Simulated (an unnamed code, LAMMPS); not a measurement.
# A vacancy of O at several sites of amorphous SiO1.7 (154 atoms): runs compared

At which site of amorphous SiO1.7 (154 atoms) does a vacancy of O cost least, and what about the site decides it?

Computed with the unnamed code: Kohn-Sham DFT, PBE, PAW (set soft_2), plane waves.

## 1. The cell as built

The cell holds 154 atoms: 57 Si and 97 O. Its edges and angles: a = 13.312 Å, b = 13.312 Å, c = 13.312 Å, α = 90.0°, β = 90.0°, γ = 90.0°. 154 atoms (57 Si, 97 O) placed at random at 2.22 g/cm³, melted at 5000 K for 10 ps at fixed volume with the Tersoff Si-O potential (Munetoh et al., Comput. Mater. Sci. 39, 334 (2007)). Quenched from 5000 K to 100 K at 1000 K/ps and fixed volume, held 5 ps.

What the set-up can't give: The quench rate of 1000 K/ps is orders of magnitude faster than experiment, which tends to freeze in extra defects. The starting topology of bonds comes from the classical model, and needn't be the one that DFT or experiment would give. Sampling is at Γ alone, for a cell whose shortest periodic width is 13 Å.

## 2. The reference run

The reference is a single point at the end of the relaxation.

Every defect cell starts from the geometry of this run and is relaxed in the fixed cell.

Its input, with most atom lines left out:

```yaml
crystal:
  lattice:
    - [13.3125, 0.0, 0.0]
    - [0.0, 13.3125, 0.0]
    - [0.0, 0.0, 13.3125]
  atoms:
    - { symbol: Si, position: [0.17403, 0.11908, 0.98624] }
    - { symbol: Si, position: [0.655, 0.48559, 0.23086] }
    - { symbol: Si, position: [0.2356, 0.96037, 0.12849] }
    - { symbol: Si, position: [0.78812, 0.37235, 0.52825] }
    - { symbol: Si, position: [0.67824, 0.22132, 0.67208] }
    - { symbol: Si, position: [0.78524, 0.73099, 0.31725] }
    - { symbol: Si, position: [0.16519, 0.4886, 0.21681] }
    [... atom lines 8 to 154 left out ...]
kpoints:
  mp_grid: { grid: [1, 1, 1] }
hamiltonian:
  xc: pbe
scf:
  occupations: { method: fermi_dirac, width: 0.05 }
output:
  forces: true
  stress: true
  populations: true
  dos:
    method: { smearing: { sigma: 0.15 } }
    de: 0.1
    projected: { site_lists: { O: [O], Si: [Si] } }
  eigenvalues: true
  write_density: true
  write_potential: true
  volumetric_format: npy
```

| Property | Result |
| --- | --- |
| free energy per atom | -593.5353 eV/atom |
| r.m.s. force component | 0.04253 eV/Å |
| pressure | -2.841 GPa |

Filled and empty levels are parted by 0.787 eV (at Γ alone); a semilocal functional tends to put such gaps too low. In a disordered cell it changes from sample to sample, and tail or defect levels can set it.

## 3. The runs

Each row is one run, on 4 threads of Arm Neoverse V2, shared host. The free energy is the program's total, comparable only between runs with the same functional, potentials and atoms.

| run | atoms | outcome | ionic steps, all passes | free energy (eV) | time | host memory (GiB) |
| --- | --- | --- | --- | --- | --- | --- |
| Single point at the start | 154 | converged | - | -91350.835 | 45 s | 3.3 |
| Relaxation | 154 | cut at the time limit | 88 | -91404.435 | 38 min | 3.3 |
| Single point at the relaxed geometry | 154 | converged | - | -91404.435 | 61 s | 3.3 |
| Vacancy of O, site O87 | 153 | converged | 15 | -90836.556 | 9 min | 3.3 |
| Vacancy of O, site O64 | 153 | converged | 17 | -90834.621 | 13 min | 3.3 |
| Vacancy of O, site O96 | 153 | converged | 13 | -90834.069 | 7.8 min | 3.3 |
| Vacancy of O, site O112 | 153 | converged | 13 | -90834.259 | 9.1 min | 3.3 |
| Vacancy of O, site O154 | 153 | converged | 12 | -90834.518 | 7.5 min | 3.3 |

In some runs the program notes that the exchange-correlation potential is rough where the density is thin.

The surroundings of site O87, the cheapest one, after relaxation: 10 atoms, nearest first, with positions taken from that point. Atoms keep their numbers of the cell before the removal, where the removed atom was number 87.

```csv
atom,x,y,z,distance (Å),bonds
Si13,-1.29,-0.41,0.84,1.59,2
O94,-1.79,0.91,1.72,2.64,2
O76,2.31,-1.06,1.35,2.87,2
O127,1.41,1.87,-1.70,2.89,2
O109,-2.69,-1.15,0.39,2.95,2
O116,1.34,-2.01,-2.34,3.36,2
O107,3.18,-0.60,-0.93,3.37,2
Si44,1.66,3.09,-0.54,3.55,4
Si4,3.50,-0.13,0.67,3.57,4
O128,1.70,2.95,1.15,3.60,2
```

The column of bonds counts only the pairs O-Si within 2.16 Å, Si-Si within 2.51 Å; other neighbours, such as metal atoms beside each other in a compound, aren't counted, and periodic images can show an atom twice.

## 4. The sites compared

All these cells hold the same atoms, so their energies can be compared with no chemical potential.

| site | neighbours | mean distance (Å) | atoms within 6 Å | energy over the best site (eV) | before relaxation (eV) | gain on relaxing (eV) |
| --- | --- | --- | --- | --- | --- | --- |
| O87 | Si | 1.52 | 50 | 0.00 | 0.00 | 0.32 |
| O64 | Si3 | 1.86 | 64 | 1.94 | 2.59 | 0.97 |
| O154 | Si2 | 1.66 | 59 | 2.04 | 2.45 | 0.73 |
| O112 | Si2 | 1.66 | 64 | 2.30 | 2.55 | 0.57 |
| O96 | Si2 | 1.69 | 59 | 2.49 | 2.61 | 0.44 |

Neighbours are those of the relaxed host within 2.16 Å (O-Si); other pairs aren't counted.

## 5. Outcome

The cheapest site is O87 (1 neighbour, Si); the dearest, O96 (2 neighbours, Si2), costs 2.5 eV more. By coordination the energies over the best site are 0.00 eV with 1 neighbour, 2.04 to 2.49 eV with 2 neighbours and 1.94 eV with 3 neighbours. Relaxation gains 0.32 to 0.97 eV and leaves the best site the same.

Caveats: Defects are neutral and interact with their images. The defect cells ran without spin polarisation, so cut bonds can't carry moments. The host's own relaxation stopped at its limit, so the gains on relaxing hold what was left of it. Only 5 of the 97 O sites were tried; unless symmetry makes the others alike to these, a cheaper one may exist. The stress is far from hydrostatic: its diagonal is -3.5, -0.1, -4.9 GPa, compression counted positive. The pressure of -2.8 GPa means that a free cell would contract at this level.

The DFT runs together took 87 min of wall time.

[Logs are printed without paths, hosts, clocks, repeated set-up lines and the standing remarks that a program may print on its own settings, such as how far it seeks lower states.]

[Hosts, paths, dates, database ids (printed as entryN), source tags and the programs' standing remarks are cut or masked in the printed files.]
